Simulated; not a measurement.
# The antisite P_Al in AlP (F-43m) at charge 0, part 2 of 2

One charge state (0) of a antisite in AlP (F-43m), run in a cell of 64 host atoms with 1 Al taken out and 1 P put in.

Plane-wave PAW DFT, LDA; relaxation and single points of a defect supercell.

So far: The starting structure; Geometry, LDA.

## Step 3: Single point on the relaxed structure

Level of this step: plane-wave PAW DFT, LDA; single point of a neutral defect supercell on the structure relaxed with LDA.

Defect states can disperse in a cell of this size, so the energy is taken again at a 2×2×2 shifted mesh, on the relaxed structure. This run also reports how far each state near the gap is spread, and the spin density at the nuclei.

The sampling is now a 2×2×2 shifted mesh.

Input file q0_M2.point/input.yaml:

```yaml
crystal:
  checkpoint: "../q0_M2.relax_smeared.run"
  host: checkpoint
basis:
  ecutwfc: 420
  xc_grid: 2
hamiltonian:
  xc: lda
kpoints:
  mp_grid: { grid: [2, 2, 2], shift: [0.5, 0.5, 0.5] }
magnetization:
  spin_polarized: true
  initial_magnetization: 2
  spin_locking: { lock_magnetization: hard }
scf:
  occupations: { method: fermi_dirac, width: 0.01 }
  max_iter: 60
output:
  forces: true
  eigenvalues: true
  charged_corrections:
    epsilon: 8.31
    static_epsilon: 10.54
    defect_position: [0.5, 0.5, 0.5]
  eigenstates: { localisation: true }
  populations: true
  efg: {}
  band_densities: [{ bands: [v1, v1] }, { bands: [c1, c1] }]
  write_density: true
  write_potential: true
  volumetric_format: npy
checkpoint:
  write: "../q0_M2.point.run"
  compress: false
  write_wavefunctions: false
  write_every: 100000
```

Command:

```bash
$ dft run input.yaml --threads 4 --pin off --max-ram 9420MiB --backend cpu --events-out ev --progress --plain --runs-dir out
```

Numbers of over 12 decimals in the logs are rounded to 6 here.

What it wrote:

```text
[...]
Warning: at least one further symmetry operation maps every atom of the structure, as the run holds it, onto an atom to within 3.81e-5 (fractional), and is not used: no operation is sought that the atoms, as the run holds them, miss by more than 2.00e-5, [...]
crystal.checkpoint: the structure is that of <dir>, a `relax` run, at its step 8: its result, under lda at a charge of 0 e; 64 atoms read, 1 with a starting moment; this run starts in the magnetic order that was found there; [...]
[...]
Crystal: 64 atoms, lattice volume = 1283.528 Å³
Basis set: ecut = 420 eV, 25173 PW (Γ), exchange–correlation on 150×150×150 points (8 copies of the dense FFT grid, shifted against one another)
Bands: 194, of which v1, the nominal top of the filled ones, is band 129 counted from 1 (128 counted from 0)
Symmetry: 1 space group operations
[...]
k-points: 4 of 8 (time reversal used)
[...]
Starting moments: Σ|m| = 2 μB on 1 of 64 sites
[...]
SCF iter   1: F=—  HF=-39904.912883 eV  |F-HF|=—  |Δ(HF+E_count)|=         —  Δρ=2.47e-2 (↑2.47e-2 ↓2.41e-2)  dr2=4.15e1  dr2_m=2.96e-1  M=2.000 μB ∫|m|=2.009 μB  β_m=0.30  ethr=3.10e-3  ⟨swp⟩=9.0  Hψ=8756  notcnv=0  defer=228
[...]
spin=Collinear: Resta preconditioning applied to the charge; magnetization (m = ρ↑ − ρ↓) channel mixes plain (no charge-response kernel on spin).
SCF iter   2: F=—  HF=-39896.855949 eV  |F-HF|=—  |Δ(HF+E_count)|=    8.06e0  Δρ=1.70e-2 (↑1.70e-2 ↓1.69e-2)  dr2=1.82e1  dr2_m=1.59e-1  M=2.000 μB ∫|m|=2.009 μB  β_m=0.59  ethr=3.10e-3  ⟨swp⟩=2.6  Hψ=2684  notcnv=0  defer=468
[...]
SCF iter  10: F=-39890.993450 eV  HF=-39890.993450 eV  |F-HF|=4.02e-9  |Δ(HF+E_count)|=   7.03e-8  Δρ=4.27e-7 (↑4.14e-7 ↓4.27e-7)  dr2=1.69e-8  dr2_m=1.95e-10  M=2.000 μB ∫|m|=2.012 μB  ethr=3.88e-11  ⟨swp⟩=27.0  Hψ=17960  notcnv=0
SCF 1 converged in 10 iterations: F = -39890.993450 eV  dr2 = 1.69e-8
[...]
SCF converged after 10 iterations
Stability checked in part: among states of this total moment the steps that led to this state did not find it unstable. No probe was made; neither looks for a lower state of another moment (fixed_total_moment; see scf.lower_state_search)
Magnetization: 2.0000 μB (130.0000 up, 128.0000 down)
Absolute magnetization: 2.0129 μB (∫|ρ↑−ρ↓|, with the PAW one-centre terms)
[...]
Per-site moments (μB) at R_I (Å): [(0.00164742, 0.969326), (0.00232761, 0.968787), (0.00232674, 0.968805), [... 61 left out ...]
Free energy (F): -39890.993450 eV
[...]
Internal energy: -39890.989764 eV  (E = F + TS)
E sigma→0 (E₀):  -39890.991607 eV
Entropy (-TS):   -0.003686 eV (-0.058 meV/atom)
Fermi energy:    6.579855 (↑ 6.805653, ↓ 5.618594) eV
[...]
--- Forces (eV/Å), atoms counted from 1 ---
  atom   1  Al    -0.03814506    -0.03735927     0.03733449
  atom   2  Al    -0.05211135     0.04875913    -0.04698099
  [... 5 atoms left out ...]
  atom   8  P     -0.11904107    -0.11966373     0.11994935
  [... 22 atoms left out ...]
  atom  31  P     -0.06823902     0.02022754    -0.02051098
  [... 10 atoms left out ...]
  atom  42  Al    -0.00236579    -0.00102602    -0.06747730
  [... 1 atom left out ...]
  atom  44  Al    -0.00101725    -0.00375399    -0.06560163
  [... 1 atom left out ...]
  atom  46  P      0.01882292     0.01939858     0.06777334
  [... 6 atoms left out ...]
  atom  53  P      0.01917928    -0.06807138    -0.01875425
  [... 3 atoms left out ...]
  atom  57  P      0.13738684     0.13571297    -0.13636066
  atom  58  Al    -0.04202452    -0.00092867     0.00245435
  atom  59  Al    -0.00129959    -0.00163204     0.04250560
  atom  60  Al    -0.00165163    -0.04197879     0.00118118
  [... 4 atoms left out ...]
  max |Σ_I F_I| component: 1.19e-5 eV/Å
--- PAW observables at the nuclei: V_zz in 10²¹ V/m², potentials from the cell's mean, atoms counted from 1 ---
  [... 14 lines on atoms farther from the defect left out ...]
  atom   8  P  V_zz =    +8.067314   η = 0.0001   by run symmetry: allowed
            electrostatic potential = -1493.223210 V   contact ρ = 15880.954043 e/Å³   contact ρ_s (e/Å³): all electrons +2.203631, valence +2.128578
  [... 44 lines on atoms farther from the defect left out ...]
  atom  31  P  V_zz =    +8.801618   η = 0.0110   by run symmetry: allowed
[...]
atom  42  Al V_zz =    +0.910675   η = 0.2291   by run symmetry: allowed
[...]
atom  44  Al V_zz =    +0.906697   η = 0.2272   by run symmetry: allowed
[...]
atom  46  P  V_zz =    +8.802792   η = 0.0108   by run symmetry: allowed
[...]
atom  53  P  V_zz =    +8.803220   η = 0.0108   by run symmetry: allowed
[...]
atom  57  P  V_zz =    -2.127192   η = 0.0011   by run symmetry: allowed
[...]
atom  58  Al V_zz =    +0.797917   η = 0.3371   by run symmetry: allowed
[...]
atom  59  Al V_zz =    +0.798537   η = 0.3371   by run symmetry: allowed
[...]
atom  60  Al V_zz =    +0.796075   η = 0.3334   by run symmetry: allowed
[...]
--- Band table (eV; the first three rows and the last of 8) ---
[...]
[... further k-points left out ...]
--- Löwdin populations: 64 sites ---
  site symbol       q [e]    m [muB]
     0     Al      2.6276     0.0091
     1     Al      2.6286     0.0125
  [... 5 atoms left out ...]
     7      P      5.2231     0.1919
  [... 22 atoms left out ...]
    30      P      5.1629     0.1167
  [... 10 atoms left out ...]
    41     Al      2.6429     0.0317
  [... 1 atom left out ...]
    43     Al      2.6429     0.0317
  [... 1 atom left out ...]
    45      P      5.1629     0.1168
  [... 6 atoms left out ...]
    52      P      5.1631     0.1170
  [... 3 atoms left out ...]
    56      P      4.6959     0.3240
    57     Al      2.6400     0.0251
    58     Al      2.6400     0.0251
    59     Al      2.6400     0.0250
  [... 4 atoms left out ...]
  spilling = 0.008166 (of n_electrons = 258.000000)
--- Band densities, each state counted as filled ---
  window                                       electrons  max residual (eV)  cut levels
  bands: [v1, v1]                    1.000000 + 1.000000             2.6e-4           0
  bands: [c1, c1]                    1.000000 + 1.000000             2.2e-4           1
```

Wall time 3.5 min (4 threads of Arm Neoverse V1, shared host); peak memory 4.7 GiB; 13 min of CPU time.

The column dr2 measures how far the density is from self-consistency, as an energy; F and HF (Harris–Foulkes) agree once it is small.

Under LDA at a 2×2×2 shifted mesh the largest force component on this structure is 0.14 eV/Å, so it isn't at rest in these settings.

States next to the filling edge at the first k-point, on the run's own zero (eigenstates.tsv). The participation number counts the atoms that a state is spread over, of 64; bands count from 0.

| spin | band | energy (eV) | occupation | participation | largest share on | share |
| --- | --- | --- | --- | --- | --- | --- |
| down | 122 | 4.324 | 1.00 | 46.7 | P40 | 0.04 |
| down | 123 | 4.536 | 1.00 | 41.2 | P13 | 0.06 |
| down | 124 | 4.536 | 1.00 | 41.2 | P39 | 0.06 |
| down | 125 | 4.589 | 1.00 | 44.8 | P48 | 0.03 |
| down | 126 | 4.856 | 1.00 | 48.6 | P5 | 0.03 |
| down | 127 | 4.856 | 1.00 | 48.6 | P7 | 0.03 |
| down | 128 | 6.364 | 0.00 | 16.2 | P57 | 0.12 |
| down | 129 | 6.874 | 0.00 | 52.0 | P57 | 0.06 |
| down | 130 | 6.874 | 0.00 | 52.0 | P57 | 0.06 |
| down | 131 | 6.924 | 0.00 | 29.3 | P8 | 0.11 |
| down | 132 | 7.480 | 0.00 | 30.2 | P57 | 0.13 |
| up | 124 | 4.518 | 1.00 | 40.5 | P39 | 0.06 |
| up | 125 | 4.575 | 1.00 | 44.7 | P48 | 0.03 |
| up | 126 | 4.838 | 1.00 | 48.5 | P5 | 0.03 |
| up | 127 | 4.838 | 1.00 | 48.5 | P7 | 0.03 |
| up | 128 | 6.202 | 1.00 | 15.1 | P57 | 0.13 |
| up | 129 | 6.796 | 0.73 | 21.2 | P57 | 0.13 |
| up | 130 | 6.825 | 0.13 | 47.2 | P57 | 0.07 |
| up | 131 | 6.825 | 0.12 | 47.3 | P57 | 0.07 |
| up | 132 | 7.368 | 0.00 | 32.2 | P57 | 0.12 |
| up | 133 | 7.434 | 0.00 | 39.3 | P57 | 0.09 |
| up | 134 | 7.435 | 0.00 | 39.3 | P57 | 0.09 |

Valence electrons by atom (Löwdin), nearest atoms first, with the excess over far atoms of the same element, which can also hold differences between inequivalent host sites (the log counts sites from 0):

| atom | distance from the centre (Å) | electrons | excess |
| --- | --- | --- | --- |
| P57 | 0.10 | 4.696 | -0.617 |
| P8 | 2.27 | 5.223 | -0.090 |
| P46 | 2.30 | 5.163 | -0.150 |
| P53 | 2.30 | 5.163 | -0.150 |
| P31 | 2.31 | 5.163 | -0.150 |
| Al59 | 3.83 | 2.640 | 0.010 |
| Al58 | 3.83 | 2.640 | 0.010 |
| Al60 | 3.83 | 2.640 | 0.010 |

The largest moments in the atoms' spheres: P57 0.17, P8 0.09, P53 0.06, P46 0.06, P31 0.06, Al17 0.01 μB.

Contact couplings A = (2/3) μ0 ge μB gN μN ρs / (2S h), for each element's most abundant magnetic isotope:

| atom | isotope | distance from the centre (Å) | contact spin density (e/Å³) | A (MHz) |
| --- | --- | --- | --- | --- |
| P57 | 31P | 0.10 | 10.6 | 1422.5 |
| P8 | 31P | 2.27 | 2.20 | 295.7 |
| P53 | 31P | 2.30 | 0.870 | 116.8 |
| P46 | 31P | 2.30 | 0.867 | 116.3 |
| P31 | 31P | 2.31 | 0.867 | 116.3 |
| P48 | 31P | 5.90 | 0.315 | 42.2 |
| P32 | 31P | 5.90 | 0.315 | 42.2 |
| P56 | 31P | 5.90 | 0.314 | 42.2 |
| P24 | 31P | 4.51 | 0.242 | 32.4 |
| P40 | 31P | 4.50 | 0.242 | 32.4 |

Spin density in the ac plane at fractional y = 0.500, through the centre, with atoms of Al and P within 0.45 Å of it.

Ten even steps from '_' (0.000 e/Å³) to '@' (0.055 e/Å³), each cell a mean:
```
______________________________________________________________
______________________________________________________________
______________________________________________________________
______________________________________________________________
______________________________________________________________
______________________________________________________________
______________________________________________________________
______________________________________________________________
______________________....________........____________________
____________________......__..::==--::....____________________
________________________..--****@@@@==....____________________
________________________..**@@----%%==..______________________
__________________________==@@%%****::________________________
__________________________..==****--__________________________
____________________......______..........____________________
______________________....__________....______________________
______________________________________________________________
______________________________________________________________
______________________________________________________________
______________________________________________________________
______________________________________________________________
______________________________________________________________
______________________________________________________________
______________________________________________________________
```
Columns run along a (10.9 Å), rows up along c (10.9 Å). Atoms in or near the plane, at fractional coordinates: Al at (0.00, 0.00), Al at (0.25, 0.25), Al at (0.00, 0.50), Al at (0.25, 0.75), Al at (0.50, 0.00), Al at (0.75, 0.25), P at (0.50, 0.51), Al at (0.75, 0.75).

Electrostatic potential energy in the ac plane at fractional y = 0.500, through the centre, with atoms of Al and P within 0.45 Å of it. With pseudopotentials it is smooth inside the atoms' cores, unlike the true potential.

Ten even steps from '_' (-14 eV) to '@' (10 eV), each cell a mean:
```
--..::##%%@@@@@@@@@@@@@@##::..--::__++%%@@@@@@@@@@@@@@%%++..::
..--**%%@@@@@@@@@@@@@@@@%%**--::::==##%%@@@@@@@@@@@@@@%%##++::
####%%%%%%@@@@%%@@@@@@%%%%%%######%%%%%%%%@@@@%%@@@@%%%%%%%%##
@@@@@@@@%%%%**++++##%%%%@@@@@@@@@@@@@@%%%%##**++**##%%%%@@@@@@
@@@@@@@@%%++........++%%@@@@@@@@@@@@@@%%##--......--##%%@@@@@@
@@@@@@@@##--..==++__--##@@@@@@@@@@@@@@%%++..--++--..++%%@@@@@@
@@@@@@@@##--__----__--##@@@@@@@@@@@@@@%%**....==....**%%@@@@@@
@@@@@@@@%%**--....--**%%@@@@@@@@@@@@@@%%##++::..::++##%%@@@@@@
%%%%@@%%%%%%%%####%%%%%%%%%%%%%%%%%%%%%%%%%%######%%%%%%%%@@%%
++**##%%%%@@@@@@@@@@@@%%%%##**====**##%%%%@@@@@@@@@@@@%%%%##++
....==##@@@@@@@@@@@@@@@@%%==________++%%@@@@@@@@@@@@@@%%**::__
++::..**%%@@@@@@@@@@@@@@##::________--##@@@@@@@@@@@@@@%%==__==
--..::##%%@@@@@@@@@@@@@@##--________==%%@@@@@@@@@@@@@@%%++..::
..--**%%@@@@@@@@@@@@@@%%%%##==::::==##%%@@@@@@@@@@@@@@%%##==::
##%%%%%%%%%%%%%%%%%%%%%%%%%%%%%%%%%%%%%%%%%%%%%%%%@@%%%%%%%%##
@@@@@@@@%%%%**++++**%%%%%%@@@@@@@@@@%%%%%%##**++**##%%%%@@@@@@
@@@@@@@@%%++........++%%@@@@@@@@@@@@@@%%##--__....--##%%@@@@@@
@@@@@@@@##--..++++..--##@@@@@@@@@@@@@@%%++__--++--..++%%@@@@@@
@@@@@@@@##==..----__--##@@@@@@@@@@@@@@%%**..::==....**%%@@@@@@
@@@@@@@@%%**==::::--**%%@@@@@@@@@@@@@@%%##++::..::++##%%@@@@@@
%%%%@@%%%%%%%%####%%%%%%%%@@%%%%%%@@@@%%%%%%######%%%%%%%%@@%%
++**##%%%%@@@@@@@@@@@@%%%%##**++++##%%%%@@@@@@@@@@@@@@%%%%##++
....==##@@@@@@@@@@@@@@@@##==......::**%%@@@@@@@@@@@@@@%%**::..
++::..**%%@@@@@@@@@@@@%%##..::++==__==%%@@@@@@@@@@@@@@%%==__==
```
Columns run along a (10.9 Å; values clipped at the 3rd and 97th percentile), rows up along c (10.9 Å). Atoms in or near the plane, at fractional coordinates: Al at (0.00, 0.00), Al at (0.25, 0.25), Al at (0.00, 0.50), Al at (0.25, 0.75), Al at (0.50, 0.00), Al at (0.75, 0.25), P at (0.50, 0.51), Al at (0.75, 0.75).

Valence density in the ac plane at fractional y = 0.500, through the centre, with atoms of Al and P within 0.45 Å of it. It is the smooth field of the valence electrons, not physical close to the nuclei.

Values in e/Å³, 13 rows by 16 columns, each cell a mean:
```
0.14 0.20 0.11 0.05 0.04 0.09 0.18 0.17 0.14 0.20 0.12 0.05 0.04 0.09 0.18 0.17
0.13 0.18 0.19 0.14 0.13 0.17 0.18 0.14 0.14 0.18 0.18 0.14 0.13 0.18 0.18 0.14
0.04 0.09 0.19 0.17 0.14 0.20 0.12 0.05 0.04 0.09 0.18 0.17 0.15 0.20 0.12 0.05
0.03 0.08 0.17 0.14 0.11 0.19 0.10 0.04 0.04 0.08 0.18 0.14 0.11 0.19 0.10 0.04
0.10 0.15 0.19 0.17 0.17 0.20 0.17 0.13 0.14 0.17 0.20 0.18 0.16 0.20 0.17 0.11
0.17 0.21 0.13 0.07 0.06 0.11 0.24 0.50 0.53 0.39 0.15 0.07 0.06 0.11 0.19 0.19
0.09 0.18 0.10 0.04 0.03 0.07 0.28 0.55 0.38 0.47 0.12 0.04 0.03 0.07 0.17 0.12
0.18 0.21 0.15 0.09 0.08 0.13 0.22 0.37 0.41 0.28 0.16 0.09 0.08 0.13 0.20 0.19
0.08 0.13 0.20 0.19 0.18 0.22 0.16 0.09 0.08 0.13 0.20 0.19 0.18 0.20 0.15 0.09
0.03 0.07 0.17 0.12 0.09 0.18 0.10 0.04 0.03 0.07 0.17 0.12 0.09 0.18 0.09 0.04
0.06 0.11 0.20 0.19 0.17 0.21 0.13 0.07 0.06 0.11 0.19 0.18 0.17 0.21 0.13 0.07
0.16 0.20 0.17 0.12 0.11 0.16 0.20 0.17 0.16 0.19 0.17 0.12 0.11 0.16 0.19 0.17
0.11 0.19 0.10 0.04 0.04 0.08 0.18 0.14 0.11 0.19 0.10 0.04 0.04 0.08 0.17 0.14
```
Columns run along a (10.9 Å), rows up along c (10.9 Å). Atoms in or near the plane, at fractional coordinates: Al at (0.00, 0.00), Al at (0.25, 0.25), Al at (0.00, 0.50), Al at (0.25, 0.75), Al at (0.50, 0.00), Al at (0.75, 0.25), P at (0.50, 0.51), Al at (0.75, 0.75).

From the caveats of place-levels on the LDA run of this state at a 2×2×2 shifted mesh, each cut to its opening words:

- charge 0 (2 μB): it set out from the moments of a save, which an earlier run chose
- charge 0 (2 μB): its moments are held at its close (magnetization.spin_locking), by a field of 0.221 eV a Bohr magneton, and its energy and levels are of the state that this [...]

## Step 4: What came out

| Property | Result |
| --- | --- |
| charge | 0 |
| total moment | 2.00 μB, locked in the input |
| energy over the lowest state of this charge, uncorrected | 0.51 eV |
| energy gained in the first finished relaxation of this state as set up | 0.93 eV, from the randomly displaced start |
| largest displacement from the ideal sites | 0.10 Å |
| neighbours of P57 | P 2.27, P 2.27, P 2.27, P 2.37, Al 3.75, Al 3.75, Al 3.75 Å |
| move of P57 off its site | 0.10 Å |
| states at the filling edge | filled in part |

**Reading.** At charge 0 the cell relaxes by 0.93 eV from its start (a figure that depends in part on that start) in its first finished relaxation; after the last one (LDA) atoms stand up to 0.10 Å from the ideal sites. place-levels (LDA) holds charge 0 at 0 μB (lowest) and 2 μB (0.51 eV over the lowest), and puts (+1/0) at 1.06 eV above the valence top, with a gap of 1.42 eV. Another run of this charge, with another spin or start, lies 0.51 eV lower under LDA at a 2×2×2 shifted mesh, so this is not the ground state. The energy fell by 0.928 eV from the randomly displaced start; against the sites as typed, P57 ends farthest off, by 0.10 Å, once the mean shift is taken out. Under LDA at a 2×2×2 shifted mesh, some levels at the filling edge are filled in part, under a smearing of 0.01 eV. Keep in mind: LDA makes the gap too small and tends to spread out bound carriers; force components of up to 0.14 eV/Å remain in a run at the final settings.

[Logs are printed without paths, hosts, clocks, repeated set-up lines and the standing remarks that a program may print on its own settings, such as how far it seeks lower states.]

[Hosts, paths, dates, database ids (printed as entryN), source tags and the programs' standing remarks are cut or masked in the printed files.]

[A defect's name tells the site on which it was built; relaxed atoms can leave that site.]

[For some hosts the program warned that the k-mesh of the response run may be too coarse for force constants and the static dielectric constant; such warnings are not shown here.]
